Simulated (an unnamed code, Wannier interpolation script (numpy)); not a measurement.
**Sb: cost and accuracy of the Hall conductivities**

Cheaper and tighter settings are run for Sb. Which results move, and what do they cost?

Calculated with the unnamed code; PBE, plane waves, spinors with spin–orbit coupling; Wannier interpolation.

## Step 1: The starting structure

The structure is cubic, space group Pm-3m (No. 221). The conventional cell has a = 3.160 Å, b = 3.160 Å, c = 3.160 Å, α = 90.00°, β = 90.00°, γ = 90.00°. Nearest to Sb lie 6 Sb at 3.16 Å.

As a file:

```cif
data_structure
_symmetry_space_group_name_H-M 'P 1'
_symmetry_Int_Tables_number 1
_cell_length_a 3.1600
_cell_length_b 3.1600
_cell_length_c 3.1600
_cell_angle_alpha 90.000
_cell_angle_beta 90.000
_cell_angle_gamma 90.000
_cell_volume 31.55
loop_
_atom_site_label
_atom_site_type_symbol
_atom_site_fract_x
_atom_site_fract_y
_atom_site_fract_z
_atom_site_occupancy
Sb1 Sb 0.00000 0.00000 0.00000 1
```

The cell is taken from the Crystallography Open Database. This is not the structure that the element takes at ambient conditions.

## Step 2: Self-consistent run, the unnamed code

A spin Hall current needs spin–orbit coupling here, so the states are spinors from the start. The run fixes the density and the energy scale for the windows of the Wannier step. A path through the zone is solved too, as a test for the model.

Input file input.yaml:

```yaml
crystal:
  lattice:
    - [3.16, 0.0, 0.0]
    - [0.0, 3.16, 0.0]
    - [0.0, 0.0, 3.16]
  atoms:
    - { symbol: Sb, position: [0.0, 0.0, 0.0] }
kpoints:
  mp_grid: { grid: [5, 5, 5] }
  band_path:
    path:
      - [0.0, 0.0, 0.0]
      - [0.0, 0.5, 0.0]
      - [0.5, 0.5, 0.0]
      - [0.0, 0.0, 0.0]
      - [0.5, 0.5, 0.5]
      - [0.0, 0.5, 0.0]
    npoints: 15
scf:
  occupations: { method: fermi_dirac, width: 0.05 }
  n_extra_bands: 5
  max_iter: 120
hamiltonian:
  xc: pbe
magnetization:
  noncollinear: true
  spin_orbit: true
output:
  write_bands: true
  eigenvalues: true
checkpoint:
  write: ck
```

The run is started by

```sh
> dft run input.yaml --threads 2 --pin off --max-ram 5120MiB --backend cpu --events-out ev --progress --plain --runs-dir out
```

Numbers of over 12 decimals in the logs are rounded to 6 here.

Log:

```text
scf.n_extra_bands = 5 over 15 filled bands (N_el = 15.0): the run solves 20 bands
Engine: dft, aarch64-unknown-linux-gnu
Pseudopotentials: kind: paw_fr
Pseudopotential: Sb, paw_fr, valence charge 15, recommended cutoff 420 eV (normal), Sb.paw#standard-fr
Functional definition: PBE
  parameter kappa = 0.804
  parameter beta = 0.066725
  exchange = pbe_x(kappa = kappa, mu = beta*pi^2/3)
[...]
k-point 0: bands = [... 11 lower, -2.8310, 11.6268, 11.6268, 12.5394, 12.5394, 12.5394, 12.5394, 16.1821, ... 1 higher]
  k-point 1: bands = [... 11 lower, -2.2952, 8.3770, 8.3770, 12.4397, 12.4397, 13.0583, 13.0583, 16.6519, ... 1 higher]
  k-point 2: bands = [... 11 lower, -0.9697, 4.6063, 4.6063, 13.4495, 13.4495, 14.1798, 14.1798, 17.9383, ... 1 higher]
  k-point 9: bands = [... 11 lower, 2.8984, 7.3765, 7.3765, 7.9567, 7.9567, 8.3746, 8.3746, 14.1676, ... 1 higher]
[key lines of the parts left out:]
SCF converged after 7 iterations
Magnetization: |M| = 0.0000 μB,  M = (+0.0000, +0.0000, +0.0000) μB
Free energy (F): -6486.770369 eV
Fermi energy:    9.300480 eV
```

The job ended after 3.1 s (2 threads of Arm Neoverse V2, shared host; peak memory 0.33 GiB).

Read from the output:

```
Fermi energy : 9.300 eV
```

The run, held to time reversal, converged; its Fermi energy lies at 9.30 eV on this program's zero.

## Step 3: Wannier functions

Hall sums need up to millions of k-points, far too many to solve directly. Wannier functions carry the Hamiltonian from a coarse mesh to any point. States in the frozen window are kept exactly on the mesh, and the wide outer window gives the s and p orbitals states to project on.

Trial orbitals: Sb 5s and Sb 5p (8 spinor functions). The windows are counted from the Fermi energy of the run before: outer to 10.3 eV above it, frozen to -1.8 eV.

input.yaml, the sections that differ from step 2:

```yaml
kpoints:
  mp_grid: { grid: [5, 5, 5] }
checkpoint:
  read: ck
output:
  wannier:
    kmesh: [4, 4, 4]
    projections: [{ species: Sb, l: s, shell: 5 }, { species: Sb, l: p, shell: 5 }]
    seedname: w
    disentanglement:
      window: [-2.98, 19.64]
      frozen_window: [-2.98, 7.51]
      conv_tol: 1.0e-07
      mix: 1.0
    minimise: true
    conv_tol: 1.0e-05
    max_iter: 1500
    write_tb: true
# crystal, scf, hamiltonian, magnetization: as in step 2
```

Log:

```text
[...]
Crystal: 1 atoms, lattice volume = 31.554 Å³
Basis set: ecut = 420 eV, 619 PW (Γ)
Bands: 20, of which v1, the nominal top of the filled ones, is band 15 counted from 1 (14 counted from 0)
Symmetry: 48 space group operations + 48 with time reversal
[...]
k-points: 10 of 125
Projection manifold: j_resolved (fully-relativistic pseudo-atomic orbitals)
[...]
WARN: <dir> 144 periodic images of 144 elements of H(R) lie 4.88e-4 to 1.95e-3 Å beyond their element's nearest image, near the 9.77e-4 Å window within which an element is shared among its images; whether they share it moves the interpolated H(k) by 2.7e-2 eV (Frobenius norm, root mean square over the Brillouin zone); at the model's own mesh points H(k) does not change
[key lines of the parts left out:]
SCF converged after 3 iterations
Magnetization: |M| = 0.0000 μB,  M = (+0.0000, +0.0000, +0.0000) μB
Free energy (F): -6486.770369 eV
Fermi energy:    9.300484 eV
```

The job ended after 3.9 s (2 threads; peak memory 0.33 GiB; 7.2 s of CPU time).

This step gave:

```
gauge-invariant spread                         : 10.34 Å²
total spread                                   : 13.16 Å²
line searches of the spread                    : 28
subspace iterations                            : 11
mean miss of frozen states between mesh points : 0.01608 eV
```

The run warns that some states missed the solver's threshold; the test on the path below shows whether that reached the model.

## Step 4: Sums over the zone

Now the model is summed over the zone. Several meshes show the convergence; the finer ones use the symmetry of the state to skip equivalent points.

A script picks the subspace from the projections, lowers the spread by a short descent, and takes spin and orbital operators from the orthonormalised projections. Pairs of states closer than 0.02 eV are damped in the spin and orbital sums (the key broadening serves the optics alone). Meshes are rounded to multiples of the Wannier mesh, and the results are averaged over the point group, which imposes its zeros and equalities. The tops of the windows are set anew from the energies on the Wannier mesh. 

Input file berry.in:

```
seed = w
model = projections
fermi_energy = 9.30048
temperature = 300
threads = 2
electrons = 5
meshes = 32 32 32  68 68 68  100 100 100
reduce_mesh = true
outer_window = -2.98 16.19
frozen_window = -2.98 7.76
subspace_iterations = 15
spread_steps = 150
start = atomic
broadening = 0.1
bands_file = bands.tsv
path = 0 0 0  0 0.5 0  0.5 0.5 0  0 0 0  0.5 0.5 0.5  0 0.5 0
check_window = 0.3
```

The run is started by

```sh
> python berry.py berry.in
```

Log:

```text
Wannier interpolation of Berry-phase quantities

 bands 26, functions 8, k-points 64 (4 4 4), neighbours 6
 states in the outer window: 8 to 14; frozen: 2 to 6
 subspace: Omega_I = 10.6531 A^2 after 7 iterations; least singular value of the projections 5.02e-01; spread descent 11 steps; share on the trial orbitals 0.9999
 total spread 15.6539 A^2
   n      centre (A)                     spread (A^2)
   1    0.0000    0.0000    0.0000     1.4398
   2    0.0000    0.0000    0.0000     1.4398
   3    0.0000    0.0000    0.0000     2.1291
   4    0.0000    0.0000    0.0000     2.1291
   5    0.0000    0.0000    0.0000     2.1291
   6    0.0000    0.0000    0.0000     2.1291
[...]
sums are averaged over 96 operations of the point group (48 with time reversal)
 Fermi level of the model for 5 electrons at 300 K: 9.1790 eV (-121 meV from the typed one)

 bands on the path within 0.3 eV of the Fermi level: miss against the run's own, r.m.s. 148.5 meV, largest 287 meV (48 levels)
 model ready after 1 s

 anomalous Hall conductivity at the Fermi level (S/cm)
   mesh            T = 0: yz          zx          xy    |  T: yz          zx          xy       seconds   points summed
   32   32   32          0.0         0.0         0.0  |         0.0         0.0         0.0       1.7     32768
   68   68   68          0.0         0.0         0.0  |         0.0         0.0         0.0       0.7     10560
  100  100  100          0.0         0.0         0.0  |         0.0         0.0         0.0       1.6     29120
 mesh 32 32 32: spin Hall z:xy x:yz y:zx    -242.2    -242.2    -242.2; orbital   -1134.9   -1134.9   -1134.9; Nernst   0.000   0.000   0.000
 mesh 68 68 68: spin Hall z:xy x:yz y:zx    -252.8    -252.8    -252.8; orbital   -1165.7   -1165.7   -1165.7; Nernst   0.000   0.000   0.000
 mesh 100 100 100: spin Hall z:xy x:yz y:zx    -251.7    -251.7    -251.7; orbital   -1161.3   -1161.3   -1161.3; Nernst   0.000   0.000   0.000
 largest part removed by the averaging on the shifted mesh 32 32 32 (noise of model and mesh): ahc 0, shc 3, ohc 12

 at the Fermi level, T = 300 K: states below 5.001, density of states 0.495 /eV a cell
[...]
plasma energies xx yy zz (eV):   10.432   10.432   10.432
[...]
spin Hall conductivity ((hbar/e) S/cm); rows current, columns field
   x         0.0        0.0        0.0
             0.0        0.0     -251.7
             0.0      251.7        0.0
   y         0.0        0.0      251.7
             0.0        0.0        0.0
          -251.7        0.0        0.0
   z         0.0     -251.7        0.0
           251.7        0.0        0.0
             0.0        0.0        0.0
 orbital (atom-centred) Hall conductivity ((hbar/e) S/cm); rows current, columns field
   x         0.0        0.0        0.0
             0.0        0.0    -1161.3
             0.0     1161.3        0.0
   y         0.0        0.0     1161.3
             0.0        0.0        0.0
         -1161.3        0.0        0.0
   z         0.0    -1161.3        0.0
          1161.3        0.0        0.0
             0.0        0.0        0.0
[...]
done after 5 s
```

Elapsed: 5 s, on 2 threads; peak memory 0.09 GiB; 8.9 s of CPU time.

The model misses the run's bands near the Fermi energy by more than 50 meV r.m.s. or 400 meV, so its sums are not taken as properties.

This step gave:

* least singular value of the projections: 0.5023
* miss along the path near the Fermi energy, r.m.s.: 0.1485 eV
* miss along the path near the Fermi energy, largest: 0.2866 eV

## Step 5: SCF on spinors, the unnamed code

The chain is run anew with the self-consistent mesh and the top of the frozen window raised together, so their effects aren't told apart.

input.yaml, the sections that differ from step 3:

```yaml
kpoints:
  mp_grid: { grid: [7, 7, 7] }
  band_path:
    path:
      - [0.0, 0.0, 0.0]
      - [0.0, 0.5, 0.0]
      - [0.5, 0.5, 0.0]
      - [0.0, 0.0, 0.0]
      - [0.5, 0.5, 0.5]
      - [0.0, 0.5, 0.0]
    npoints: 15
output:
  write_bands: true
  eigenvalues: true
checkpoint:
  write: ck
# crystal, scf, hamiltonian, magnetization: as in step 3
```

The run is started by

```sh
> dft run input.yaml --threads 2 --pin off --max-ram 5120MiB --backend cpu --events-out ev --progress --plain --runs-dir out
```

Log:

```text
[...]
Crystal: 1 atoms, lattice volume = 31.554 Å³
Basis set: ecut = 420 eV, 619 PW (Γ)
Bands: 20, of which v1, the nominal top of the filled ones, is band 15 counted from 1 (14 counted from 0)
Symmetry: 48 space group operations + 48 with time reversal
[...]
k-points: 20 of 343
Projection manifold: j_resolved (fully-relativistic pseudo-atomic orbitals)
[...]
k-point 0: bands = [... 11 lower, -2.8220, 11.6361, 11.6361, 12.5482, 12.5482, 12.5482, 12.5482, 16.1864, ... 1 higher]
  k-point 1: bands = [... 11 lower, -2.5454, 9.7010, 9.7010, 12.2391, 12.2391, 12.8200, 12.8200, 16.4273, ... 1 higher]
  k-point 2: bands = [... 11 lower, -1.7632, 6.5381, 6.5381, 12.8775, 12.8775, 13.5411, 13.5411, 17.1325, ... 1 higher]
  k-point 19: bands = [... 11 lower, 3.4989, 7.2891, 7.2891, 7.9124, 7.9124, 8.1778, 8.1778, 14.0155, ... 1 higher]
[key lines of the parts left out:]
SCF converged after 7 iterations
Magnetization: |M| = 0.0000 μB,  M = (+0.0000, +0.0000, +0.0000) μB
Free energy (F): -6486.870487 eV
Fermi energy:    8.963060 eV
```

It took 3.1 s on 2 threads; peak memory 0.34 GiB.

This step gave:

```yaml
fermi_energy: 8.963 eV
```

The run, held to time reversal, converged; its Fermi energy lies at 8.96 eV on this program's zero.

Against the run before, the free energy moves by -100 meV an atom.

## Step 6: Wannier functions

The Wannier step is made anew for this run.

Trial orbitals: Sb 5s and Sb 5p (8 spinor functions). The windows are counted from the Fermi energy of the run before: outer to 10.7 eV above it, frozen to -1.4 eV.

input.yaml, the sections that differ from step 5:

```yaml
kpoints:
  mp_grid: { grid: [7, 7, 7] }
checkpoint:
  read: ck
output:
  wannier:
    kmesh: [4, 4, 4]
    projections: [{ species: Sb, l: s, shell: 5 }, { species: Sb, l: p, shell: 5 }]
    seedname: w
    disentanglement: { window: [-2.97, 19.65], frozen_window: [-2.97, 7.52] }
# crystal, scf, hamiltonian, magnetization: as in step 5
```

Log:

```text
[...]
Crystal: 1 atoms, lattice volume = 31.554 Å³
Basis set: ecut = 420 eV, 619 PW (Γ)
Bands: 20, of which v1, the nominal top of the filled ones, is band 15 counted from 1 (14 counted from 0)
Symmetry: 48 space group operations + 48 with time reversal
[...]
k-points: 20 of 343
Projection manifold: j_resolved (fully-relativistic pseudo-atomic orbitals)
[...]
k-point 0: bands = [... 11 lower, -2.8220, 11.6361, 11.6361, 12.5482, 12.5482, 12.5482, 12.5482, 16.1864, ... 1 higher]
  k-point 1: bands = [... 11 lower, -2.5455, 9.7010, 9.7010, 12.2391, 12.2391, 12.8200, 12.8200, 16.4273, ... 1 higher]
  k-point 2: bands = [... 11 lower, -1.7632, 6.5381, 6.5381, 12.8775, 12.8775, 13.5410, 13.5410, 17.1325, ... 1 higher]
  k-point 19: bands = [... 11 lower, 3.4989, 7.2891, 7.2891, 7.9124, 7.9124, 8.1778, 8.1778, 14.0155, ... 1 higher]
[key lines of the parts left out:]
SCF converged after 3 iterations
Magnetization: |M| = 0.0000 μB,  M = (+0.0000, +0.0000, +0.0000) μB
Free energy (F): -6486.870487 eV
Fermi energy:    8.963050 eV
```

The job ended after 4.2 s (2 threads; peak memory 0.34 GiB).

The run warns that some states missed the solver's threshold; the test on the path below shows whether that reached the model.

The run wrote the overlaps, projections and energies for the next step.

## Step 7: Sums over the zone

The script again builds its own model from the overlaps and sums it.

berry.in: that of step 4 with these lines changed.

```diff
@@ -2,3 +2,3 @@
 model = projections
-fermi_energy = 9.30048
+fermi_energy = 8.96306
 temperature = 300
@@ -8,4 +8,4 @@
 reduce_mesh = true
-outer_window = -2.98 16.19
-frozen_window = -2.98 7.76
+outer_window = -2.97 16.21
+frozen_window = -2.97 7.77
 subspace_iterations = 15
```

The run is started by

```sh
> python berry.py berry.in
```

Log:

```text
Wannier interpolation of Berry-phase quantities

 bands 26, functions 8, k-points 64 (4 4 4), neighbours 6
 states in the outer window: 8 to 14; frozen: 2 to 6
 subspace: Omega_I = 10.6551 A^2 after 7 iterations; least singular value of the projections 5.02e-01; spread descent 11 steps; share on the trial orbitals 0.9999
 total spread 15.6570 A^2
   n      centre (A)                     spread (A^2)
   1    0.0000    0.0000    0.0000     1.4402
   2    0.0000    0.0000    0.0000     1.4402
   3    0.0000    0.0000    0.0000     2.1294
   4    0.0000    0.0000    0.0000     2.1294
   5    0.0000    0.0000    0.0000     2.1295
   6    0.0000    0.0000    0.0000     2.1295
[...]
sums are averaged over 96 operations of the point group (48 with time reversal)
 Fermi level of the model for 5 electrons at 300 K: 9.1877 eV (+225 meV from the typed one)

 bands on the path within 0.3 eV of the Fermi level: miss against the run's own, r.m.s. 148.7 meV, largest 287 meV (48 levels)
 model ready after 1 s

 anomalous Hall conductivity at the Fermi level (S/cm)
   mesh            T = 0: yz          zx          xy    |  T: yz          zx          xy       seconds   points summed
   32   32   32          0.0         0.0         0.0  |         0.0         0.0         0.0       1.7     32768
   68   68   68          0.0         0.0         0.0  |         0.0         0.0         0.0       0.7     10560
  100  100  100          0.0         0.0         0.0  |         0.0         0.0         0.0       1.6     29120
 mesh 32 32 32: spin Hall z:xy x:yz y:zx    -242.5    -242.5    -242.5; orbital   -1137.3   -1137.3   -1137.3; Nernst   0.000   0.000   0.000
 mesh 68 68 68: spin Hall z:xy x:yz y:zx    -252.9    -252.9    -252.9; orbital   -1167.7   -1167.7   -1167.7; Nernst   0.000   0.000   0.000
 mesh 100 100 100: spin Hall z:xy x:yz y:zx    -251.9    -251.9    -251.9; orbital   -1163.9   -1163.9   -1163.9; Nernst   0.000   0.000   0.000
 largest part removed by the averaging on the shifted mesh 32 32 32 (noise of model and mesh): ahc 0, shc 3, ohc 12

 at the Fermi level, T = 300 K: states below 5.001, density of states 0.494 /eV a cell
[...]
plasma energies xx yy zz (eV):   10.430   10.430   10.430
[...]
spin Hall conductivity ((hbar/e) S/cm); rows current, columns field
   x         0.0        0.0        0.0
             0.0        0.0     -251.9
             0.0      251.9        0.0
   y         0.0        0.0      251.9
             0.0        0.0        0.0
          -251.9        0.0        0.0
   z         0.0     -251.9        0.0
           251.9        0.0        0.0
             0.0        0.0        0.0
 orbital (atom-centred) Hall conductivity ((hbar/e) S/cm); rows current, columns field
   x         0.0        0.0        0.0
             0.0        0.0    -1163.9
             0.0     1163.9        0.0
   y         0.0        0.0     1163.9
             0.0        0.0        0.0
         -1163.9        0.0        0.0
   z         0.0    -1163.9        0.0
          1163.9        0.0        0.0
             0.0        0.0        0.0
[...]
done after 5 s
```

Wall time 4.9 s (2 threads); peak memory 0.09 GiB.

The model misses the run's bands near the Fermi energy by more than 50 meV r.m.s. or 400 meV, so its sums are not taken as properties.

Numbers from this step:

* least singular value of the projections: 0.5023
* miss along the path near the Fermi energy, r.m.s.: 0.1487 eV
* miss along the path near the Fermi energy, largest: 0.2871 eV

## Step 8: Self-consistent run, the unnamed code

The chain is run anew with the self-consistent mesh, the Wannier mesh and the top of the frozen window raised together, so their effects aren't told apart.

input.yaml, the sections that differ from step 6:

```yaml
kpoints:
  mp_grid: { grid: [8, 8, 8] }
  band_path:
    path:
      - [0.0, 0.0, 0.0]
      - [0.0, 0.5, 0.0]
      - [0.5, 0.5, 0.0]
      - [0.0, 0.0, 0.0]
      - [0.5, 0.5, 0.5]
      - [0.0, 0.5, 0.0]
    npoints: 15
output:
  write_bands: true
  eigenvalues: true
checkpoint:
  write: ck
# crystal, scf, hamiltonian, magnetization: as in step 6
```

The run is started by

```sh
> dft run input.yaml --threads 2 --pin off --max-ram 5120MiB --backend cpu --events-out ev --progress --plain --runs-dir out
```

Log:

```text
[...]
Crystal: 1 atoms, lattice volume = 31.554 Å³
Basis set: ecut = 420 eV, 619 PW (Γ)
Bands: 20, of which v1, the nominal top of the filled ones, is band 15 counted from 1 (14 counted from 0)
Symmetry: 48 space group operations + 48 with time reversal
[...]
k-points: 35 of 512
Projection manifold: j_resolved (fully-relativistic pseudo-atomic orbitals)
[...]
k-point 0: bands = [... 11 lower, -2.8272, 11.6312, 11.6312, 12.5436, 12.5436, 12.5436, 12.5436, 16.1836, ... 1 higher]
  k-point 1: bands = [... 11 lower, -2.6149, 10.1028, 10.1028, 12.1899, 12.1899, 12.7529, 12.7529, 16.3681, ... 1 higher]
  k-point 2: bands = [... 11 lower, -2.0032, 7.2740, 7.2740, 12.6834, 12.6834, 13.3280, 13.3280, 16.9129, ... 1 higher]
  k-point 34: bands = [... 11 lower, 4.2974, 7.1156, 7.1156, 7.8643, 7.8643, 7.8643, 7.8643, 14.0832, ... 1 higher]
[key lines of the parts left out:]
SCF converged after 7 iterations
Magnetization: |M| = 0.0000 μB,  M = (+0.0000, +0.0000, +0.0000) μB
Free energy (F): -6486.826992 eV
Fermi energy:    9.069509 eV
```

The job ended after 4 s (2 threads; peak memory 0.35 GiB).

Read from the output:

```yaml
fermi_energy: 9.070 eV
```

The run, held to time reversal, converged; its Fermi energy lies at 9.07 eV on this program's zero.

Against the run before, the free energy moves by 43 meV an atom.

(Part 1 of 2 ends here.)

[Logs and program files are shortened in this print: banners, set-up blocks, solver, clock and traceback lines can be left out without a mark of their own.]

[Logs are printed without paths, hosts, clocks, repeated set-up lines and the standing remarks that a program may print on its own settings, such as how far it seeks lower states.]

[Hosts, paths, dates, database ids (printed as entryN), source tags and the programs' standing remarks are cut or masked in the printed files.]

[Where a cell is said to come from a database of computed structures, the database is the Materials Project.]

[Lattice constants of own cells that a recipe calls measured were typed without a cited source.]
